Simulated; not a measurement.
# The (100) face of bcc Mo (8-atom slab): surface electronic structure, part 3 of 3

Wanted: the bands by layer, the work function or ionisation potential, and valence spectra of the (100) face of bcc Mo (8-atom slab).

DFT, PBEsol, plane-wave PAW, default files, scalar-relativistic.

So far, work function, upper face (eV): step 3 (relaxation) 3.95; step 4 (bands by layer) 3.94.

## 5. Core levels by total-energy differences

System of this step: Mo. The cell holds 32 atoms: 32 Mo. Cell: a = 6.294 Å, b = 6.294 Å, c = 24.014 Å, α = 90.0°, β = 90.0°, γ = 90.0°. It derives from Mo. How the cell was made: stoichiometric; both faces alike. Regions: L1, 4 atoms (4 Mo); L2, 4 atoms (4 Mo); L3, 4 atoms (4 Mo); mid, 8 atoms (8 Mo); rest, 12 atoms (12 Mo). Vacuum lies along c.

XPS shifts tell sites apart. Each chosen atom gets a core hole in a self-consistent pass of its own, in a cell repeated 2×2×1 to part the hole from its images.

The input, input.yaml:

```yaml
crystal:
  lattice:
    - [6.29366, 0.0, 0.0]
    - [0.0, 6.29366, 0.0]
    - [0.0, 0.0, 24.013905]
  atoms:
    - { symbol: Mo_h, position: [0.5, 0.5, 0.7195441917] }
    - { symbol: Mo, position: [0.5, 1.0, 0.7195441917] }
    - { symbol: Mo, position: [1.0, 0.5, 0.7195441917] }
    - { symbol: Mo, position: [1.0, 1.0, 0.7195441917] }
    - { symbol: Mo_h, position: [0.25, 0.25, 0.6636009094] }
    - { symbol: Mo, position: [0.25, 0.75, 0.6636009094] }
    - { symbol: Mo, position: [0.75, 0.25, 0.6636009094] }
    - { symbol: Mo, position: [0.75, 0.75, 0.6636009094] }
    - { symbol: Mo_h, position: [0.5, 0.5, 0.5957667953] }
    - { symbol: Mo, position: [0.5, 1.0, 0.5957667953] }
    - { symbol: Mo, position: [1.0, 0.5, 0.5957667953] }
    - { symbol: Mo, position: [1.0, 1.0, 0.5957667953] }
    - { symbol: Mo_h, position: [0.25, 0.25, 0.532760499] }
    - { symbol: Mo, position: [0.25, 0.75, 0.532760499] }
    - { symbol: Mo, position: [0.75, 0.25, 0.532760499] }
    - { symbol: Mo, position: [0.75, 0.75, 0.532760499] }
    - { symbol: Mo, position: [0.5, 0.5, 0.467239501] }
    - { symbol: Mo, position: [0.5, 1.0, 0.467239501] }
    - { symbol: Mo, position: [1.0, 0.5, 0.467239501] }
    - { symbol: Mo, position: [1.0, 1.0, 0.467239501] }
    - { symbol: Mo, position: [0.25, 0.25, 0.4042332047] }
    - { symbol: Mo, position: [0.25, 0.75, 0.4042332047] }
    - { symbol: Mo, position: [0.75, 0.25, 0.4042332047] }
    - { symbol: Mo, position: [0.75, 0.75, 0.4042332047] }
    - { symbol: Mo, position: [0.5, 0.5, 0.3363990906] }
    - { symbol: Mo, position: [0.5, 1.0, 0.3363990906] }
    - { symbol: Mo, position: [1.0, 0.5, 0.3363990906] }
    - { symbol: Mo, position: [1.0, 1.0, 0.3363990906] }
    - { symbol: Mo, position: [0.25, 0.25, 0.2804558083] }
    - { symbol: Mo, position: [0.25, 0.75, 0.2804558083] }
    - { symbol: Mo, position: [0.75, 0.25, 0.2804558083] }
    - { symbol: Mo, position: [0.75, 0.75, 0.2804558083] }
kpoints:
  mp_grid: { grid: [6, 6, 1] }
scf:
  occupations: { method: fermi_dirac, width: 0.05 }
  n_extra_bands: 8
hamiltonian:
  xc: pbesol
  pseudopotentials: { kind: paw }
output:
  forces: true
  write_potential: true
  volumetric_format: []
  core_levels:
    shells: { Mo_h: "3d" }
    counted_from: fermi_level
    add_spin: false
```

Command:

```bash
$ dft run input.yaml --threads 8 --pin off --max-ram 23552MiB --backend cpu --events-out ev --progress --plain --runs-dir out
```

Numbers of over 12 decimals in the logs are rounded to 6 here.

Log:

```text
[...]
Crystal: 32 atoms, lattice volume = 951.195 Å³
Basis set: ecut = 420 eV, 18621 PW (Γ), exchange–correlation on 90×90×324 points (8 copies of the dense FFT grid, shifted against one another)
Bands: 232, of which v1, the nominal top of the filled ones, is band 224 counted from 1 (223 counted from 0)
Symmetry: 2 space group operations
[...]
k-points: 13 of 36 (time reversal used)
[...]
SCF iter   1: F=—  HF=-156701.689647 eV  |F-HF|=—  |Δ(HF+E_count)|=         —  Δρ=8.09e-3  dr2=1.74e0  ethr=1.77e-3  ⟨swp⟩=8.8  Hψ=15350  notcnv=0
[...]
SCF iter   9: F=-156701.536301 eV  HF=-156701.536301 eV  |F-HF|=1.26e-8  |Δ(HF+E_count)|=   3.52e-8  Δρ=1.20e-6  dr2=3.15e-8  ethr=2.23e-11  ⟨swp⟩=12.9  Hψ=26159  notcnv=0
SCF 1 converged in 9 iterations: F = -156701.536301 eV  dr2 = 3.15e-8
[...]
── core hole 1/4: 3d of Mo_h 0 ──
── 3d of Mo_h 0: 226.436 eV over the cell without the hole, in 12 iterations ──
── core hole 2/4: 3d of Mo_h 4 ──
── 3d of Mo_h 4: 226.985 eV over the cell without the hole, in 12 iterations ──
── core hole 3/4: 3d of Mo_h 8 ──
── 3d of Mo_h 8: 226.968 eV over the cell without the hole, in 12 iterations ──
── core hole 4/4: 3d of Mo_h 12 ──
── 3d of Mo_h 12: 226.984 eV over the cell without the hole, in 12 iterations ──
SCF converged after 9 iterations
Free energy (F): -156701.536301 eV
[...]
Internal energy: -156701.305613 eV  (E = F + TS)
E sigma→0 (E₀):  -156701.420957 eV
Entropy (-TS):   -0.230688 eV (-7.209 meV/atom)
Fermi energy:    9.142950 eV
[...]
--- Forces (eV/Å), atoms counted from 1 ---
  atom   1  Mo_h    -0.00000079    -0.00000079     0.06601531
  atom   2  Mo      -0.00000098     0.00000082     0.06602702
  atom   3  Mo       0.00000082    -0.00000098     0.06602702
  atom   4  Mo       0.00000102     0.00000102     0.06603933
  atom   5  Mo_h     0.00000628     0.00000628    -0.01102237
  atom   6  Mo       0.00000646    -0.00000628    -0.01102287
  atom   7  Mo      -0.00000628     0.00000646    -0.01102287
  atom   8  Mo      -0.00000645    -0.00000645    -0.01102233
  atom   9  Mo_h    -0.00000089    -0.00000089    -0.07266862
  atom  10  Mo      -0.00000104     0.00000092    -0.07267622
  atom  11  Mo       0.00000092    -0.00000104    -0.07267622
  atom  12  Mo       0.00000104     0.00000104    -0.07269150
  atom  13  Mo_h    -0.00000253    -0.00000253     0.32751849
  atom  14  Mo      -0.00000247     0.00000254     0.32751704
  atom  15  Mo       0.00000254    -0.00000247     0.32751704
  atom  16  Mo       0.00000249     0.00000249     0.32751661
  atom  17  Mo       0.00000018     0.00000018    -0.32751174
  atom  18  Mo       0.00000012    -0.00000018    -0.32752400
  atom  19  Mo      -0.00000018     0.00000012    -0.32752400
  atom  20  Mo      -0.00000013    -0.00000013    -0.32751387
  atom  21  Mo      -0.00000333    -0.00000333     0.07268162
  atom  22  Mo      -0.00000319     0.00000332     0.07268153
  atom  23  Mo       0.00000332    -0.00000319     0.07268153
  atom  24  Mo       0.00000318     0.00000318     0.07268157
  atom  25  Mo       0.00000015     0.00000015     0.01102993
  atom  26  Mo      -0.00000008    -0.00000017     0.01101777
  atom  27  Mo      -0.00000017    -0.00000008     0.01101777
  atom  28  Mo       0.00000007     0.00000007     0.01103538
  atom  29  Mo      -0.00000014    -0.00000014    -0.06603014
  atom  30  Mo       0.00000013     0.00000014    -0.06603001
  atom  31  Mo       0.00000014     0.00000013    -0.06603001
  atom  32  Mo      -0.00000013    -0.00000013    -0.06602989
  max |Σ_I F_I| component: 8.30e-6 eV/Å
--- Band table (eV; the first three rows and the last of 13) ---
  k-point 0: bands = [... 220 lower, 9.2579, 9.2579, 9.2579, 9.2905, 9.2905, 9.4899, 9.4899, 9.5249, ... 4 higher]
  k-point 1: bands = [... 220 lower, 9.0687, 9.1220, 9.1220, 9.2085, 9.2372, 9.3415, 9.5258, 9.5739, ... 4 higher]
  k-point 2: bands = [... 220 lower, 9.0857, 9.1419, 9.1978, 9.1978, 9.3446, 9.3446, 9.3941, 9.4764, ... 4 higher]
  k-point 12: bands = [... 220 lower, 8.8741, 8.8741, 8.8741, 8.8741, 8.8748, 8.8748, 8.8748, 8.8748, ... 4 higher]
--- Core levels from the Fermi level (as output.core_levels.counted_from types it; a hole's nearest image at 6.3 Å) ---
  the holes have no spin, as output.core_levels.add_spin types it
  atom         alike  shell      binding/eV   shift/eV difference/eV images/eV   SCF
  Mo_h 0           1     3d         226.436     +0.000       226.436         –    12
  Mo_h 4           1     3d         226.985     +0.548       226.985         –    12
  Mo_h 8           1     3d         226.968     +0.532       226.968         –    12
  Mo_h 12          1     3d         226.984     +0.547       226.984         –    12
  the dataset of Mo_h with a 3d hole: scattering error 0.005 eV; free atom: scalar-relativistic, large and small components
  the two lines of Mo_h's 3d: 3d3/2 +1.908 eV and 3d5/2 -1.272 eV off its levels, 2 : 3 in strength
```

Run time: 8.5 min. Hardware: 8 threads of Arm Neoverse V1, shared host; peak memory 8.7 GiB; 67 min of CPU time.

This step gave:

- free energy: -156701.5363 eV
- energy at zero smearing: -156701.4210 eV
- smearing term TS: 0.2307 eV
- symmetry operations: 2

Levels are total-energy differences with one electron taken from the core. The electron goes to the Fermi level, so the difference is a binding energy from E_F. The hole's nearest image is 6.3 Å away, and the holes carry no spin, so absolute levels are rough.

| atom | region | shell | level (eV) | shift (eV) | j lines (eV) | doubts |
| --- | --- | --- | --- | --- | --- | --- |
| Mo1 | layer 1 | 3d | 226.44 | -0.55 | 228.34 / 225.16 | - |
| Mo5 | layer 2 | 3d | 226.98 | +0.00 | 228.89 / 225.71 | - |
| Mo9 | layer 3 | 3d | 226.97 | -0.02 | 228.88 / 225.70 | - |
| Mo13 | middle | 3d | 226.98 | +0.00 | 228.89 / 225.71 | - |

Levels of p, d and f shells are means over their two j lines, weighted by degeneracy; the splitting comes from the atom's own solve. Shifts count from the last listed atom of each element.

The intensity has structure finer than the step of the table below, so its rows give means over 0.25 eV, whole bins alone (the curve runs from 224 to 230 eV). Peaks (eV: height): 225.156: 33.5, 225.719: 100, 228.338: 22.3, 228.901: 66.6.

The Mo 3d lines of the listed atoms alone (other atoms of the cell aren't counted), as Gaussians 0.3 eV wide, no depth weighting. The intensity by Mo 3d level; means over each step:

| Mo 3d level (eV) | intensity (%) |
| --- | --- |
| 224.50 | 5.7e-4 |
| 224.75 | 0.510 |
| 225.00 | 15.8 |
| 225.25 | 25.1 |
| 225.50 | 35.4 |
| 225.75 | 82.4 |
| 226.00 | 12.2 |
| 226.25 | 0.0748 |
| 226.50 | 0 |
| 226.75 | 0 |
| 227.00 | 0 |
| 227.25 | 0 |
| 227.50 | 0 |
| 227.75 | 0.00371 |
| 228.00 | 1.25 |
| 228.25 | 15.7 |
| 228.50 | 13.0 |
| 228.75 | 38.2 |
| 229.00 | 43.4 |
| 229.25 | 2.73 |
| 229.50 | 0.00638 |

## 6. What came out

| Quantity | Value |
| --- | --- |
| work function | 3.94 eV |
| states held at the top | -0.01 eV at Γ (49 % on each face); -0.02 eV at Γ (49 % on each face) |
| Mo 4d centre of the filled part above −10 eV, from the plotted curve, middle | -2.73 eV |
| Mo 4d centre of the filled part above −10 eV, from the plotted curve, layer 1 | -1.86 eV |
| Mo 4d centre of the filled part above −10 eV, from the plotted curve, layer 3 | -2.72 eV |
| Mo core shifts among the listed atoms, from the last listed one | -0.55 to +0.00 eV |

**Reading.** The Fermi level of the (100) face of bcc Mo (8-atom slab) lies 3.94 eV below the vacuum. 2 levels of weight over 0.3 between −3.0 and 1.1 eV at the labelled points keep to the outer layers (over 36 % in the top region, under 6 % in the middle), as surface states do (in so thin a slab a quantum-well level with a node in the middle can look the same); of these the nearest to the zero is at -0.01 eV (Γ). Core shifts: Mo -0.55 to +0.00 eV. Among the sites run, the most bound Mo 3d level is that of Mo5 (layer 2), tied with Mo13, bonded to 13 Mo; the least bound, 0.55 eV shallower, that of Mo1 (layer 1), bonded to 9 Mo. In the main run, from 1486.7 eV towards hard X-rays the Mo 5s share grows by 37 points, as its cross section falls more slowly with photon energy than those of the shells it gains on. Small or evenly spaced maxima in the DOS and spectra can be ripples of the k-mesh or the slab's few quantum-well levels. The slab's own atoms span 10.5 Å, so bulk bands appear as a few quantum-well levels, and states of the two faces can mix.

[Logs are printed without paths, hosts, clocks, repeated set-up lines and the standing remarks that a program may print on its own settings, such as how far it seeks lower states.]

[Hosts, paths, dates, database ids (printed as entryN), source tags and the programs' standing remarks are cut or masked in the printed files.]

[Maps of the electrostatic potential energy from the program leave out the sawtooth potential of an applied field or a dipole correction, so their vacuum need not be flat; work functions include it.]
